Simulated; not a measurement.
# How settings change the result for glassy 80SiO2-20Li2O (mol %) (75 atoms)

Aim: see how far forces, energy, pressure and gap of glassy 80SiO2-20Li2O (mol %) (75 atoms) move when the settings change, and what each change costs. A setting counts as converged where the r.m.s. difference of forces stays under 1 % of the r.m.s. force.

Main program and level: unnamed code; Kohn-Sham DFT, PBE, PAW (set soft_2), plane waves.

Most raw output is cut from this account.

## 1. The starting structure

The cell holds 75 atoms: 20 Si, 10 Li and 45 O. Cell: a = 9.737 Å, b = 9.737 Å, c = 9.737 Å, α = 90.0°, β = 90.0°, γ = 90.0°. 75 atoms (20 Si, 10 Li, 45 O) placed at random at 2.26 g/cm³, melted at 4000 K for 10 ps at fixed volume with the Morse and Coulomb pair potential with partial charges (Pedone, Malavasi, Menziani, Cormack and Segre, J. Phys. Chem. B 110, 11780 (2006)). Quenched from 1800 K to 300 K at 20 K/ps and fixed volume, held 10 ps at zero pressure.

Limits known from the start: The quench rate of 20 K/ps is orders of magnitude faster than experiment, which tends to freeze in extra defects. The starting topology of bonds comes from the classical model, and needn't be the one that DFT or experiment would give. Only the Γ point is sampled in the main run, in a cell whose shortest periodic width is 10 Å.

## 2. Plane-wave single point

The first run fixes the reference, at a cutoff of 420 eV.

input.yaml

```yaml
crystal:
  lattice:
    - [9.73665, 0.0, 0.0]
    - [0.0, 9.73665, 0.0]
    - [0.0, 0.0, 9.73665]
  atoms:
    - { symbol: Si, position: [0.9952, 0.36552, 0.60835] }
    - { symbol: Si, position: [0.95677, 0.45778, 0.0714] }
    - { symbol: Si, position: [0.51421, 0.59898, 0.1171] }
    - { symbol: Si, position: [0.7233, 0.08427, 0.96842] }
    - { symbol: Si, position: [0.00365, 0.19929, 0.87706] }
    - { symbol: Si, position: [0.6993, 0.84725, 0.15944] }
    - { symbol: Si, position: [0.44022, 0.97973, 0.84746] }
    - { symbol: Si, position: [0.17474, 0.94375, 0.99981] }
[... 63 atom lines left out ...]
    - { symbol: O, position: [0.0304, 0.99202, 0.4146] }
    - { symbol: O, position: [0.89316, 0.45128, 0.70092] }
    - { symbol: O, position: [0.4634, 0.83439, 0.78575] }
    - { symbol: O, position: [0.94565, 0.68799, 0.78618] }
kpoints:
  mp_grid: { grid: [1, 1, 1] }
hamiltonian:
  xc: pbe
scf:
  occupations: { method: fermi_dirac, width: 0.05 }
output:
  forces: true
  stress: true
  populations: true
  dos:
    method: { smearing: { sigma: 0.08 } }
    de: 0.1
    projected: { site_lists: { Li: [Li], O: [O], Si: [Si] } }
  eigenvalues: true
  write_density: true
  write_potential: true
  volumetric_format: npy
```

Command:

```sh
$ dft run input.yaml --threads 4 --pin off --max-ram 8192MiB --backend cpu --events-out ev --progress --plain --runs-dir out
```

Wall time 9.8 s (4 threads of Arm Neoverse V2, shared host); peak memory 1.1 GiB.

Numbers from this run:

* free energy: -40372.9233 eV
* free energy per atom: -538.3056 eV/atom
* SCF cycles: 9
* pressure: 6.196 GPa
* r.m.s. force component: 1.28 eV/Å
* longest force: 5.361 eV/Å
* Fermi energy: 5.709 eV
* gap (highest filled to lowest empty level): 3.42 eV
* spilling of the projection: 0.013

The r.m.s. force component of 1.3 eV/Å and the pressure of 6.2 GPa set the scale for the differences below.

## 3. K-mesh 2×2×2

A denser mesh tests the sampling of the Brillouin zone.

Edit input.yaml of step 2 so:

```diff
@@ -8,3 +8,3 @@
 kpoints:
-  mp_grid: { grid: [1, 1, 1] }
+  mp_grid: { grid: [2, 2, 2] }
 hamiltonian:
@@ -22,4 +22 @@
   eigenvalues: true
-  write_density: true
-  write_potential: true
-  volumetric_format: npy
```

Elapsed: 75 s, on 4 threads; peak memory 5.1 GiB.

Forces differ from the reference by 6.5 meV/Å r.m.s., 0.51 % of their size, within a tolerance of 1 %; the energy by -1.6 meV/atom, the pressure by +0.024 GPa and the gap by +0.0061 eV. It took 75 s and 9 cycles; the reference's time can't be set against it, since the two runs asked for unlike analyses.

## 4. Dispersion D3(BJ)+ATM

Semilocal functionals miss long-range dispersion, so a term for it is added. Such a term doesn't depend on the density, so the levels stay.

This step: Kohn-Sham DFT, PBE+D3(BJ) with three-body term, PAW (set soft_2), plane waves.

input.yaml, the sections that differ from step 3:

```yaml
kpoints:
  mp_grid: { grid: [1, 1, 1] }
hamiltonian:
  xc: pbe
  dispersion: d3bjatm
output:
  forces: true
  stress: true
  populations: true
  dos:
    method: { smearing: { sigma: 0.15 } }
    de: 0.1
    projected: { site_lists: { Li: [Li], O: [O], Si: [Si] } }
  eigenvalues: true
# crystal, scf: as in step 3
```

The job ended after 9.7 s (4 threads; peak memory 1.1 GiB; 37 s of CPU time).

Forces differ from the reference by 8.2 meV/Å r.m.s., 0.64 % of their size; the pressure by -1.9 GPa.

## 5. Cutoff 300 eV

The basis is cut, and this run measures the price in accuracy. It goes from 420 to 300 eV.

This step: Kohn-Sham DFT, PBE, PAW (set soft_2), plane waves.

Edit input.yaml of step 4 so:

```diff
@@ -11,3 +11,2 @@
   xc: pbe
-  dispersion: d3bjatm
 scf:
@@ -19,3 +18,3 @@
   dos:
-    method: { smearing: { sigma: 0.15 } }
+    method: { smearing: { sigma: 0.1 } }
     de: 0.1
@@ -23 +22,3 @@
   eigenvalues: true
+basis:
+  ecutwfc: "300 eV"
```

Run time: 6.4 s. Hardware: 4 threads; peak memory 0.75 GiB.

The program notes that the cutoff lies under the one recommended for these potentials.

Forces differ from the reference by 20 meV/Å r.m.s., 1.6 % of their size, over a tolerance of 1 %; the energy by +252 meV/atom, the pressure by +0.053 GPa and the gap by -0.041 eV. The setting is coarser than the default on purpose.

## 6. Support functions low

The cell is solved in localised support functions.

This step: Kohn-Sham DFT, PBE, PAW (set soft_2), localised support functions (low).

Edit input.yaml of step 5 so:

```diff
@@ -13,2 +13,4 @@
   occupations: { method: fermi_dirac, width: 0.05 }
+  eigensolver: { kind: { support_functions: { accuracy: low } } }
+  max_iter: 150
 output:
@@ -22,3 +24 @@
   eigenvalues: true
-basis:
-  ecutwfc: "300 eV"
```

Wall time 91 s (4 threads); peak memory 2.1 GiB.

The program notes that the band table was not solved further than the SCF left it and it switched symmetry off.

Keys that differ from the reference: support_functions.accuracy = "low" and scf.max_iter = 150.

Forces differ from the reference by 0.63 meV/Å r.m.s., 0.049 % of their size, well within a tolerance of 1 %; the energy by -4.8 meV/atom. It took 91 s and 12 cycles; the reference's time can't be set against it, since the two runs asked for unlike analyses.

## 7. Functional RPBE

This functional strengthens the gradient correction of exchange, which tends to weaken binding against PBE.

This step: Kohn-Sham DFT, RPBE, PAW (set soft_2), plane waves.

input.yaml, the sections that differ from step 6:

```yaml
hamiltonian:
  xc: rpbe
scf:
  occupations: { method: fermi_dirac, width: 0.05 }
output:
  forces: true
  stress: true
  populations: true
  dos:
    method: { smearing: { sigma: 0.15 } }
    de: 0.1
    projected: { site_lists: { Li: [Li], O: [O], Si: [Si] } }
  eigenvalues: true
# crystal, kpoints: as in step 6
```

Wall time 9 s (4 threads); peak memory 1.1 GiB.

Forces differ from the reference by 66 meV/Å r.m.s., 5.2 % of their size; the pressure by +3.2 GPa and the gap by +0.12 eV.

## 8. Accuracy high

The program's preset is set to high. The cutoff stays at 420 eV, so this doesn't test the plane-wave basis.

This step: Kohn-Sham DFT, PBE, PAW (set soft_2), plane waves.

Edit input.yaml of step 7 so:

```diff
@@ -10,3 +10,3 @@
 hamiltonian:
-  xc: rpbe
+  xc: pbe
 scf:
@@ -22 +22,2 @@
   eigenvalues: true
+accuracy: high
```

Run time: 10 s. Hardware: 4 threads; peak memory 1.1 GiB.

Forces differ from the reference by 0.009 meV/Å r.m.s., 7.0e-4 % of their size, well within a tolerance of 1 %.

## 9. Own harder PAW set (930 eV)

Another set of potentials is tried, to see how much of the result hangs on them. Both sets freeze the same number of core electrons. Besides, the cutoff goes from 420 to 930 eV.

This step: Kohn-Sham DFT, PBE, PAW (dft set), plane waves.

input.yaml, the sections that differ from step 8:

```yaml
hamiltonian:
  xc: pbe
  pseudopotentials: { kind: paw, source: dft }
output:
  forces: true
  stress: true
  populations: true
  dos:
    method: { smearing: { sigma: 0.08 } }
    de: 0.1
    projected: { site_lists: { Li: [Li], O: [O], Si: [Si] } }
  eigenvalues: true
# crystal, kpoints, scf: as in step 8
# accuracy: removed
```

Wall time 35 s (4 threads); peak memory 3.1 GiB; 2.3 min of CPU time.

Keys that differ from the reference: hamiltonian.pseudopotentials.kind = "paw" and hamiltonian.pseudopotentials.source = "dft".

Forces differ from the reference by 5.0 meV/Å r.m.s., 0.39 % of their size; the pressure by -0.069 GPa. It took 35 s and 13 cycles; the reference's time can't be set against it, since the two runs asked for unlike analyses.

## 10. Support functions medium

The cell is solved in localised support functions. Besides, the program derives a nominal cutoff of 464 eV for this run, against the reference's 420.

This step: Kohn-Sham DFT, PBE, PAW (set soft_2), localised support functions (medium).

input.yaml, the sections that differ from step 9:

```yaml
hamiltonian:
  xc: pbe
scf:
  occupations: { method: fermi_dirac, width: 0.05 }
  eigensolver: { kind: { support_functions: { accuracy: medium } } }
  max_iter: 150
output:
  forces: true
  stress: true
  populations: true
  dos:
    method: { smearing: { sigma: 0.15 } }
    de: 0.1
    projected: { site_lists: { Li: [Li], O: [O], Si: [Si] } }
  eigenvalues: true
# crystal, kpoints: as in step 9
```

Elapsed: 1.7 min, on 4 threads; peak memory 2.2 GiB; 6.7 min of CPU time.

Keys that differ from the reference: support_functions.accuracy = "medium" and scf.max_iter = 150.

Forces differ from the reference by 0.59 meV/Å r.m.s., 0.046 % of their size, well within a tolerance of 1 %; the energy by -4.8 meV/atom. It took 1.7 min and 14 cycles; the reference's time can't be set against it, since the two runs asked for unlike analyses.

## 11. Cost against change

Each row is set against the plane-wave reference (Kohn-Sham DFT, PBE, PAW (set soft_2), plane waves; r.m.s. force component 1.28 eV/Å). Energies are set beside the reference only for runs with its functional, potentials and electron count. The program adds a Pulay correction for the finite basis to its stress, so pressure follows the cutoff otherwise than in a code without one. Times are for 4 threads of Arm Neoverse V2, shared host. The reference's time includes grids, which some other runs skip.

```
                        run  Δ force, r.m.s. (meV/Å)  share of r.m.s. force (%)  Δ energy (meV/atom)  Δ pressure (GPa)  Δ gap (eV)  cycles     time  host memory (GiB)
                  reference                        -                          -                    -                 -           -       9    9.8 s                1.1
               k-mesh 2×2×2                     6.54                      0.511                -1.59            0.0236      0.0061       9     75 s                5.1
      dispersion D3(BJ)+ATM                     8.25                      0.645                    -             -1.89           0       9    9.7 s                1.1
              cutoff 300 eV                     20.1                       1.57                  252            0.0534     -0.0407      10    6.4 s               0.75
      support functions low                    0.633                     0.0494                -4.78             0.015      5.0e-4      12     91 s                2.1
            functional RPBE                     66.2                       5.18                    -              3.22       0.123       9      9 s                1.1
              accuracy high                    0.009                     7.0e-4                    0                 0           0      11     10 s                1.1
own harder PAW set (930 eV)                     5.03                      0.393                    -           -0.0691      0.0021      13     35 s                3.1
   support functions medium                    0.587                     0.0459                -4.79            0.0156      4.0e-4      14  1.7 min                2.2
```

## 12. What the reference run shows

With the settings judged, the reference run is read for its physics.

Length of the force by element:

```
element  coordination  atoms  mean length of the force (eV/Å)  spread  least  most
     Li           all     10                            0.668   0.299  0.261  1.20
      O           all     45                             2.07    1.05  0.495  5.36
     Si           all     20                             2.32   0.823  0.750  3.89
```

Löwdin charges by element (they lack the spilled electrons, 0.066 e an atom on average):

```
element  coordination  atoms  mean charge (e)  spread  least    most
     Li           all     10            0.802  0.0158  0.774   0.832
      O           all     45           -0.844  0.0836  -1.05  -0.770
     Si           all     20             1.74  0.0378   1.65    1.82
```

States in the cell by windows of 1 eV, zero at the Fermi level; the larger projections on atomic orbitals stand beside the total:

```
from (eV)  to (eV)  total   O p  Si p  O s
      -18      -17    4.0   0.1   0.5  3.2
      -17      -13    0.0   0.0   0.0  0.0
      -13      -12    8.2   5.5   0.3  0.3
      -12      -11    9.7   6.7   0.8  0.5
      -11      -10   12.5   8.9   1.5  0.5
      -10       -9   21.7  16.5   4.0  0.3
       -9       -8   17.9  13.9   3.5  0.2
       -8       -7   18.0  14.9   1.6  0.8
       -7       -6   40.5  35.1   2.7  1.4
       -6       -5   47.1  42.9   1.8  0.9
       -5       -4   46.1  43.2   1.2  0.5
       -4       -3   28.3  26.9   0.5  0.2
       -3       -2   14.7  13.9   0.4  0.1
       -2       -1    5.4   5.1   0.1  0.0
       -1        1    0.0   0.0   0.0  0.0
        1        2    2.0   0.0   0.1  0.6
        2        3    0.0   0.0   0.0  0.0
        3        4   11.3   1.1   2.9  1.7
        4        5   20.2   1.9   7.3  2.5
```

The curve was stored every 0.100 eV, coarse against its broadening of 0.08 eV, so these counts are rough.

Between -26 and -18 eV lie 86 more states.

The stored curve holds about 360 of the 380 electrons; the rest, give or take the few that broadening carries across the Fermi level, lie in deeper levels below its range.

The levels nearest the highest filled one (over half full), pooled over k-points and spins:

```
level less the highest filled one (eV)  occupation
                                -0.644           2
                                -0.401           2
                                -0.296           2
                                -0.274           2
                                -0.096           2
                                     0           2
                                  3.42           0
                                  4.92           0
                                  4.98           0
                                  5.17           0
                                  5.33           0
                                  5.49           0
```

(Part 1 of 2 ends here.)

[Logs are printed without paths, hosts, clocks, repeated set-up lines and the standing remarks that a program may print on its own settings, such as how far it seeks lower states.]

[Hosts, paths, dates, database ids (printed as entryN), source tags and the programs' standing remarks are cut or masked in the printed files.]
